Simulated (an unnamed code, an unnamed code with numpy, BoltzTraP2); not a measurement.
# Carriers in SrGaGeH, part 2 of 2

How do electrons and holes move in SrGaGeH? Find the band edges, their curvature and the transport coefficients against doping.

unnamed code; DFT LDA, scalar-relativistic, plane waves, PAW.

So far, gap on the ground-state mesh (eV): step 2 (a first look on a coarse mesh) 0.169; step 3 (relaxing the structure, k-mesh 9×9×8, smearing width 0.01 eV) 0.348; step 4 (relaxing the structure, k-mesh 12×12×8, smearing width 0.02 eV) 0.340; step 5 (tighter thresholds) 0.343; step 7 (curvature at the band edges) 0.343.

## (8) Transport from the interpolated bands

Boltzmann transport with one relaxation time: doping only moves the chemical potential, and τ drops out of the Seebeck and Hall coefficients.

This step: DFT LDA, scalar-relativistic, plane waves, PAW (unnamed code with numpy post-processing).

This step gave:

```
hole density-of-states mass at 300 K     : 0.207 m_e, all valleys
electron density-of-states mass at 300 K : 1.53 m_e, all valleys; rough where light
gap used                                 : 0.3426 eV
```

Rigid bands, constant relaxation time; rows that the mesh does not resolve are left out; y agrees with x. Transport, by row, the first 40 of 47 rows:

| T (K) | doping (cm^-3, + holes) | mu - E_VBM (eV) | S x (uV/K) | S z (uV/K) | sigma/tau x (1/(Ω m s)) | sigma/tau z (1/(Ω m s)) | kappa_e/tau x (W/(m K s)) | kappa_e/tau z (W/(m K s)) | S² sigma/tau x (W/(m K² s)) | S² sigma/tau z (W/(m K² s)) | R_H, B along z (cm³/C) | Lorenz number (1e-8 V²/K²) | conductivity mass (m_e) | minority/majority carriers | mean S with tau ~ 1/DOS (uV/K) |
| --- | --- | --- | --- | --- | --- | --- | --- | --- | --- | --- | --- | --- | --- | --- | --- |
| 300 | -1.00e21 | 0.6303 | -31.8 | -48.6 | 1.22e20 | 3.01e19 | 8.80e14 | 2.38e14 | 1.23e11 | 7.11e10 | -0.00393 | 2.43 | 0.309 | 6.10e-14 | -7.1 |
| 300 | -3.00e20 | 0.458 | -71.5 | -80.4 | 4.16e19 | 8.17e18 | 2.69e14 | 5.46e13 | 2.13e11 | 5.28e10 | -0.0122 | 2.16 | 0.277 | 1.60e-10 | -54.9 |
| 300 | -3.00e19 | 0.3369 | -241 | -247.8 | 4.38e18 | 7.80e17 | 2.20e13 | 4.21e12 | 2.55e11 | 4.79e10 | -0.121 | 1.68 | 0.266 | 1.70e-7 | -223.6 |
| 300 | -1.00e19 | 0.3043 | -334.3 | -340.5 | 1.46e18 | 2.60e17 | 7.11e12 | 1.36e12 | 1.64e11 | 3.01e10 | -0.364 | 1.63 | 0.265 | 1.80e-6 | -316.4 |
| 300 | -3.00e18 | 0.2718 | -437.5 | -443.4 | 4.40e17 | 7.78e16 | 2.11e12 | 4.11e11 | 8.42e10 | 1.53e10 | -1.21 | 1.61 | 0.265 | 2.10e-5 | -419 |
| 300 | -1.00e18 | 0.243 | -531.9 | -536.4 | 1.47e17 | 2.60e16 | 7.16e11 | 1.55e11 | 4.15e10 | 7.47e9 | -3.64 | 1.66 | 0.265 | 2.00e-4 | -508.1 |
| 300 | -1.00e17 | 0.1837 | -708.7 | -583.9 | 1.52e16 | 2.93e15 | 2.16e11 | 2.01e11 | 7.61e9 | 9.99e8 | -34.3 | 6.34 | 0.259 | 0.019 | -296.7 |
| 300 | 1.00e17 | 0.081 | 468.6 | 470.8 | 1.04e16 | 1.50e16 | 2.89e11 | 1.11e11 | 2.28e9 | 3.32e9 | 58.6 | 6.42 | 0.241 | 0.019 | 397.9 |
| 300 | 1.00e18 | 0.0194 | 321.8 | 284 | 9.72e16 | 1.41e17 | 8.23e11 | 7.25e11 | 1.01e10 | 1.14e10 | 6.44 | 2.36 | 0.252 | 1.80e-4 | 207.9 |
| 300 | 3.00e18 | -0.0141 | 243.1 | 199.3 | 2.80e17 | 3.92e17 | 2.38e12 | 2.08e12 | 1.65e10 | 1.55e10 | 2.14 | 2.4 | 0.267 | 1.60e-5 | 124.9 |
| 300 | 1.00e19 | -0.0589 | 180.3 | 123.1 | 8.62e17 | 1.05e18 | 7.39e12 | 6.13e12 | 2.80e10 | 1.59e10 | 0.629 | 2.52 | 0.305 | 8.60e-7 | 55.4 |
| 300 | 3.00e19 | -0.1116 | 139.5 | 77.7 | 2.50e18 | 2.14e18 | 1.88e13 | 1.40e13 | 4.87e10 | 1.29e10 | 0.203 | 2.41 | 0.355 | 3.70e-8 | 31.9 |
| 300 | 1.00e20 | -0.1944 | 82.8 | 48.7 | 8.63e18 | 4.23e18 | 5.97e13 | 3.09e13 | 5.91e10 | 1.00e10 | 0.0564 | 2.33 | 0.393 | 4.50e-10 | 34.2 |
| 300 | 3.00e20 | -0.3158 | 52.1 | 50 | 2.48e19 | 9.21e18 | 1.80e14 | 7.01e13 | 6.74e10 | 2.30e10 | 0.0254 | 2.44 | 0.43 | 1.40e-12 | 18.3 |
| 300 | 1.00e21 | -0.5199 | 27.2 | 33.5 | 7.27e19 | 2.90e19 | 5.15e14 | 2.12e14 | 5.39e10 | 3.25e10 | 0.0119 | 2.37 | 0.485 | 1.50e-16 | 6.8 |
| 600 | -1.00e21 | 0.6183 | -64.1 | -101.4 | 1.18e20 | 3.22e19 | 1.61e15 | 5.26e14 | 4.86e11 | 3.31e11 | -0.00402 | 2.32 | 0.314 | 7.20e-8 | -24.5 |
| 600 | -3.00e20 | 0.4436 | -128 | -149.6 | 4.02e19 | 8.45e18 | 4.67e14 | 1.21e14 | 6.58e11 | 1.89e11 | -0.0125 | 1.98 | 0.286 | 7.10e-6 | -99.2 |
| 600 | -1.00e20 | 0.351 | -212 | -229.9 | 1.38e19 | 2.74e18 | 1.45e14 | 3.59e13 | 6.22e11 | 1.45e11 | -0.0369 | 1.79 | 0.278 | 1.30e-4 | -185 |
| 600 | -3.00e19 | 0.2765 | -311.5 | -324.6 | 4.21e18 | 8.18e17 | 4.50e13 | 1.26e13 | 4.09e11 | 8.62e10 | -0.122 | 1.85 | 0.275 | 0.0018 | -275.6 |
| 600 | -1.00e19 | 0.217 | -394.6 | -376.6 | 1.44e18 | 2.88e17 | 2.38e13 | 1.09e13 | 2.25e11 | 4.08e10 | -0.351 | 3.08 | 0.271 | 0.017 | -285.1 |
| 600 | -3.00e18 | 0.1607 | -412 | -225.9 | 5.35e17 | 1.33e17 | 3.18e13 | 1.77e13 | 9.08e10 | 6.80e9 | -0.805 | 11.2 | - | 0.14 | -31.9 |
| 600 | -1.00e18 | 0.1291 | -310.3 | 4.7 | 3.48e17 | 1.22e17 | 4.42e13 | 1.88e13 | 3.35e10 | 2640000 | -0.789 | 21.9 | - | 0.48 | 145.1 |
| 600 | -1.00e17 | 0.1117 | -195.7 | 122.6 | 3.02e17 | 1.34e17 | 4.99e13 | 1.73e13 | 1.16e10 | 2.02e9 | -0.428 | 26.4 | - | 0.93 | 198.9 |
| 600 | 1.00e17 | 0.1078 | -164.6 | 144.8 | 2.97e17 | 1.39e17 | 5.07e13 | 1.67e13 | 8.04e9 | 2.92e9 | -0.308 | 26.9 | - | 0.93 | 206.7 |
| 600 | 1.00e18 | 0.0902 | -19.3 | 217.6 | 2.92e17 | 1.69e17 | 5.14e13 | 1.42e13 | 1.09e8 | 8.02e9 | 0.288 | 25.9 | - | 0.47 | 224.6 |
| 600 | 3.00e18 | 0.0575 | 194.7 | 263.3 | 3.68e17 | 2.72e17 | 4.23e13 | 1.05e13 | 1.40e10 | 1.89e10 | 0.949 | 15.7 | - | 0.14 | 214.2 |
| 600 | 1.00e19 | -0.0034 | 280.2 | 223.5 | 8.89e17 | 6.96e17 | 2.75e13 | 1.09e13 | 6.98e10 | 3.47e10 | 0.577 | 4.44 | 0.347 | 0.015 | 151.9 |
| 600 | 3.00e19 | -0.0734 | 226.5 | 160.5 | 2.55e18 | 1.69e18 | 4.04e13 | 2.32e13 | 1.31e11 | 4.35e10 | 0.207 | 2.56 | 0.374 | 0.0013 | 95.3 |
| 600 | 1.00e20 | -0.1719 | 152.4 | 112.2 | 8.42e18 | 4.02e18 | 1.16e14 | 6.21e13 | 1.96e11 | 5.06e10 | 0.0651 | 2.35 | 0.405 | 5.70e-5 | 61.6 |
| 600 | 3.00e20 | -0.3003 | 98.1 | 93.7 | 2.44e19 | 9.38e18 | 3.36e14 | 1.48e14 | 2.35e11 | 8.23e10 | 0.0277 | 2.35 | 0.436 | 1.60e-6 | 36.6 |
| 600 | 1.00e21 | -0.5093 | 56.4 | 67.2 | 7.06e19 | 2.89e19 | 9.96e14 | 4.38e14 | 2.24e11 | 1.31e11 | 0.0116 | 2.38 | 0.497 | 8.40e-9 | 13.5 |
| 900 | -1.00e21 | 0.5995 | -94.8 | -144.2 | 1.13e20 | 3.44e19 | 2.15e15 | 7.89e14 | 1.02e12 | 7.16e11 | -0.0041 | 2.17 | 0.324 | 1.30e-5 | -46.7 |
| 900 | -3.00e20 | 0.4153 | -170.4 | -210.4 | 3.82e19 | 9.05e18 | 6.48e14 | 2.17e14 | 1.11e12 | 4.00e11 | -0.0128 | 1.97 | 0.297 | 4.70e-4 | -129.5 |
| 900 | -1.00e20 | 0.3014 | -254.2 | -284.5 | 1.33e19 | 2.96e18 | 2.43e14 | 8.72e13 | 8.57e11 | 2.40e11 | -0.0373 | 2.16 | 0.288 | 0.0061 | -203.8 |
| 900 | -3.00e19 | 0.2028 | -318.7 | -298 | 4.45e18 | 1.04e18 | 1.85e14 | 8.57e13 | 4.52e11 | 9.23e10 | -0.103 | 5.09 | - | 0.067 | -175.2 |
| 900 | -1.00e19 | 0.1399 | -274.9 | -149 | 2.36e18 | 6.69e17 | 2.60e14 | 1.12e14 | 1.78e11 | 1.49e10 | -0.136 | 13 | - | 0.32 | -12.1 |
| 900 | -3.00e18 | 0.1089 | -190.2 | -25.1 | 1.91e18 | 6.43e17 | 3.05e14 | 1.14e14 | 6.92e10 | 4.04e8 | -0.0904 | 18 | - | 0.7 | 70.3 |
| 900 | -1.00e18 | 0.0995 | -155.1 | 12.5 | 1.84e18 | 6.52e17 | 3.16e14 | 1.12e14 | 4.42e10 | 1.02e8 | -0.0633 | 19.1 | - | 0.89 | 89.9 |
| 900 | -1.00e17 | 0.0952 | -138 | 28.9 | 1.81e18 | 6.59e17 | 3.20e14 | 1.11e14 | 3.45e10 | 5.49e8 | -0.0493 | 19.5 | - | 0.99 | 97.8 |
| 900 | 1.00e17 | 0.0942 | -134.2 | 32.4 | 1.80e18 | 6.61e17 | 3.20e14 | 1.11e14 | 3.24e10 | 6.95e8 | -0.046 | 19.6 | - | 0.99 | 99.4 |

Mean of the diagonal. The Seebeck coefficient by p-type doping:

```
p-type doping (cm^-3)  300 K (μV/K)  600 K (μV/K)  900 K (μV/K)
               1.0e17           469         -61.5         -78.6
               1.0e18           309          59.7         -61.5
               3.0e18           228           218         -23.5
               1.0e19           161           261          91.7
               3.0e19           119           204           209
               1.0e20          71.4           139           191
               3.0e20          51.4          96.7           138
               1.0e21          29.3            60          91.4
```

The density of states has structure finer than the step of the table below, so its rows give means over 0.1 eV, whole bins alone (the curve runs from -1.5 to 1.84 eV). Peaks (eV: height): -1.02: 2.99, 1.82: 2.24.

The density of states by energy, zero at the valence-band maximum; means over each step:

```csv
energy (eV),density of states (states/eV/cell)
-1.4,2.52
-1.3,2.56
-1.2,2.54
-1.1,2.64
-1.0,2.58
-0.9,1.53
-0.8,0.886
-0.7,0.587
-0.6,0.428
-0.5,0.318
-0.4,0.226
-0.3,0.148
-0.2,0.0824
-0.1,0.0329
0.0,0.00295
0.1,0
0.2,0
0.3,0.00985
0.4,0.178
0.5,0.258
0.6,0.327
0.7,0.495
0.8,0.703
0.9,0.865
1.0,0.931
1.1,1.03
1.2,1.17
1.3,1.51
1.4,1.73
1.5,1.71
1.6,1.71
1.7,1.87
```

The hot, lightly doped rows show conduction by both carriers. Its onset is set by the gap, which a semilocal level does not get right.

Settings: bands on 18×18×12 points, 2233 star functions (5 a point), sums on 90×90×70; no shift of the gap.

The thermal density-of-states mass of electrons, 1.5 mₑ, agrees with 1.5 mₑ from the curvature and the valley count.

## (9) BoltzTraP2

A public code on the same bands checks the own sums.

This step: DFT LDA, scalar-relativistic, plane waves, PAW; rigid bands, constant relaxation time (BoltzTraP2 26.3.1).

Launch:

```console
> btp2 -vv -n 2 interpolate -m 10 -e -0.1 -E 0.1 boltztrap.boltztrap
> btp2 -vv -n 2 integrate interpolation.bt2 200:900:200
```

Elapsed: 5.9 s, on 2 threads of Arm Neoverse V2, shared host; peak memory 0.61 GiB; 6.5 s of CPU time.

Resolved: 1.6 or more steps of the interpolation mesh to the thermal or Fermi wavevector, and some 400 points in the thermal shell; interpolated between the rows of .condtens and .halltens to the stated doping; y agrees with x. Transport, by row, the first 40 of 48 rows:

| T (K) | doping (cm^-3, + holes) | mu - E_VBM (eV) | S x (uV/K) | S z (uV/K) | sigma/tau x (1/(Ω m s)) | sigma/tau z (1/(Ω m s)) | kappa_e/tau x (W/(m K s)) | kappa_e/tau z (W/(m K s)) | R_H xyz, B along z (cm³/C) | resolved by the mesh |
| --- | --- | --- | --- | --- | --- | --- | --- | --- | --- | --- |
| 200 | -1.00e21 | 0.6329 | -23.8 | -29.3 | 1.22e20 | 3.05e19 | 5.97e14 | 1.46e14 | -0.00372 | no |
| 200 | -3.00e20 | 0.4609 | -57.6 | -54.5 | 4.42e19 | 8.18e18 | 1.75e14 | 3.78e13 | -0.0112 | no |
| 200 | -1.00e20 | 0.3894 | -93.2 | -116.7 | 1.48e19 | 2.62e18 | 5.88e13 | 1.02e13 | -0.0357 | no |
| 200 | -3.00e19 | 0.3516 | -206 | -207 | 4.61e18 | 7.61e17 | 1.22e13 | 2.90e12 | -0.114 | no |
| 200 | -1.00e19 | 0.3276 | -310.9 | -294.8 | 1.42e18 | 2.53e17 | 3.53e12 | 9.54e11 | -0.381 | no |
| 200 | -1.00e18 | 0.2856 | -514.8 | -489.7 | 1.35e17 | 2.54e16 | 3.30e11 | 9.45e10 | -4.11 | no |
| 200 | 1.00e18 | -0.0028 | 230.3 | 197.1 | 1.11e17 | 1.72e17 | 4.67e11 | 8.07e11 | 6.18 | no |
| 200 | 1.00e19 | -0.0709 | 115.4 | 91.9 | 8.52e17 | 1.32e18 | 4.94e12 | 3.59e12 | 0.635 | no |
| 200 | 3.00e19 | -0.1192 | 100.3 | 51.3 | 2.43e18 | 2.02e18 | 1.23e13 | 1.20e13 | 0.208 | no |
| 200 | 1.00e20 | -0.198 | 47.7 | 25 | 8.45e18 | 4.20e18 | 4.17e13 | 2.12e13 | 0.0553 | no |
| 200 | 3.00e20 | -0.3194 | 49.3 | 30.9 | 2.46e19 | 9.08e18 | 1.22e14 | 4.64e13 | 0.0212 | no |
| 200 | 1.00e21 | -0.5221 | 23.6 | 35.3 | 6.87e19 | 2.93e19 | 3.43e14 | 1.35e14 | 0.00923 | no |
| 400 | -1.00e21 | 0.6271 | -43.4 | -66.6 | 1.21e20 | 3.08e19 | 1.14e15 | 3.31e14 | -0.00388 | no |
| 400 | -3.00e20 | 0.4551 | -94 | -103.7 | 4.15e19 | 8.24e18 | 3.30e14 | 7.34e13 | -0.0121 | no |
| 400 | -1.00e20 | 0.3751 | -170 | -181 | 1.42e19 | 2.67e18 | 1.05e14 | 2.07e13 | -0.0367 | no |
| 400 | -3.00e19 | 0.3195 | -269.3 | -279.9 | 4.33e18 | 7.90e17 | 2.87e13 | 5.79e12 | -0.121 | no |
| 400 | -1.00e19 | 0.2777 | -364 | -372.3 | 1.44e18 | 2.63e17 | 9.26e12 | 1.99e12 | -0.365 | no |
| 400 | -1.00e18 | 0.197 | -549.3 | -493 | 1.47e17 | 2.83e16 | 1.85e12 | 1.21e12 | -3.51 | no |
| 400 | 1.00e18 | 0.049 | 362.2 | 326.3 | 9.44e16 | 1.13e17 | 2.45e12 | 1.06e12 | 5.86 | no |
| 400 | 1.00e19 | -0.0434 | 230 | 164.4 | 8.52e17 | 8.88e17 | 9.57e12 | 6.54e12 | 0.623 | no |
| 400 | 3.00e19 | -0.1013 | 172.7 | 104.8 | 2.50e18 | 1.96e18 | 2.46e13 | 1.69e13 | 0.201 | no |
| 400 | 1.00e20 | -0.1889 | 107.9 | 68.9 | 8.44e18 | 4.15e18 | 7.92e13 | 4.12e13 | 0.0569 | no |
| 400 | 3.00e20 | -0.312 | 72.5 | 65.1 | 2.49e19 | 9.25e18 | 2.31e14 | 9.56e13 | 0.0268 | yes |
| 400 | 1.00e21 | -0.5175 | 43.9 | 45.4 | 6.95e19 | 2.89e19 | 6.89e14 | 2.83e14 | 0.0105 | yes |
| 600 | -1.00e21 | 0.6184 | -64.4 | -101.4 | 1.18e20 | 3.22e19 | 1.60e15 | 5.25e14 | -0.00398 | yes |
| 600 | -3.00e20 | 0.4439 | -128.4 | -149.4 | 4.02e19 | 8.45e18 | 4.64e14 | 1.22e14 | -0.0124 | no |
| 600 | -1.00e20 | 0.3512 | -212.4 | -229.7 | 1.38e19 | 2.74e18 | 1.46e14 | 3.59e13 | -0.0369 | yes |
| 600 | -3.00e19 | 0.2767 | -311.7 | -324.5 | 4.20e18 | 8.19e17 | 4.51e13 | 1.25e13 | -0.122 | yes |
| 600 | -1.00e19 | 0.2172 | -394.9 | -376.7 | 1.44e18 | 2.88e17 | 2.38e13 | 1.08e13 | -0.351 | yes |
| 600 | -1.00e18 | 0.1297 | -312.8 | -2.3 | 3.49e17 | 1.21e17 | 4.36e13 | 1.87e13 | -0.793 | no |
| 600 | 1.00e18 | 0.0901 | -20.2 | 216.3 | 2.90e17 | 1.68e17 | 5.10e13 | 1.42e13 | 0.265 | no |
| 600 | 1.00e19 | -0.0033 | 279.8 | 224.7 | 8.80e17 | 6.86e17 | 2.74e13 | 1.08e13 | 0.574 | yes |
| 600 | 3.00e19 | -0.0734 | 226.9 | 161 | 2.52e18 | 1.68e18 | 4.03e13 | 2.30e13 | 0.206 | no |
| 600 | 1.00e20 | -0.172 | 153.2 | 112.6 | 8.35e18 | 4.00e18 | 1.16e14 | 6.19e13 | 0.064 | yes |
| 600 | 3.00e20 | -0.3005 | 98.9 | 94.1 | 2.44e19 | 9.36e18 | 3.29e14 | 1.47e14 | 0.0284 | yes |
| 600 | 1.00e21 | -0.5095 | 59.9 | 67.3 | 6.94e19 | 2.88e19 | 9.99e14 | 4.39e14 | 0.011 | yes |
| 800 | -1.00e21 | 0.6066 | -85 | -131.4 | 1.15e20 | 3.37e19 | 1.98e15 | 7.06e14 | -0.00405 | yes |
| 800 | -3.00e20 | 0.4264 | -157.7 | -191.7 | 3.89e19 | 8.82e18 | 5.86e14 | 1.84e14 | -0.0127 | no |
| 800 | -1.00e20 | 0.3196 | -243 | -269.9 | 1.34e19 | 2.87e18 | 1.99e14 | 6.34e13 | -0.0373 | yes |
| 800 | -3.00e19 | 0.2275 | -328.5 | -326.1 | 4.24e18 | 9.16e17 | 1.03e14 | 4.45e13 | -0.115 | yes |

Where its mesh resolves the carriers it lies within 3 µV/K of the own sums, in the mean over directions.

## (10) Outcome

| Quantity | Value |
| --- | --- |
| gap | 0.343 eV, indirect |
| valence-band maximum | A |
| conduction-band minimum | M |
| electron masses (mₑ) | 0.123, 0.33, 9.09 |
| electron valleys | 3 |
| hole masses (mₑ) | 0.124, 0.246, 0.249 |
| Seebeck coefficient at 300 K, n-type 1e19 cm⁻³ (x, y, z) | -334, -334, -340 µV/K |
| Seebeck coefficient at 300 K, p-type 1e19 cm⁻³ (x, y, z) | 180, 180, 123 µV/K |

SrGaGeH has an indirect gap of 0.34 eV at this level, from A to M, with conductivity masses of 0.27 mₑ (from the curvature) for electrons and 0.19 mₑ for holes. The conduction valley is strongly anisotropic: its heaviest mass is 74 times its lightest. A second conduction valley lies only 0.123 eV higher and fills at high doping or temperature. At low doping and high temperature, carriers excited across this gap cut the Seebeck coefficient and raise the Lorenz number. BoltzTraP2 and the finer own interpolation differ by 0 µV/K in the median over 8 shared points, 2 at most. The order of the valleys is fragile: by their volume potentials in LDA the A valley drops below the M valley at a volume change of about +2.1 %, while the starting entry lies at +9.9 %, beyond that point. Semilocal functionals usually give gaps that are too small, and light masses that are too light along with them. Spin–orbit coupling is left out, which can shift and split bands of the heavier elements.

[Launcher and loader lines and one remark on files are left out of these logs.]

[Logs are printed without paths, hosts, clocks, repeated set-up lines and the standing remarks that a program may print on its own settings, such as how far it seeks lower states.]

[Hosts, paths, dates, database ids (printed as entryN), source tags and the programs' standing remarks are cut or masked in the printed files.]
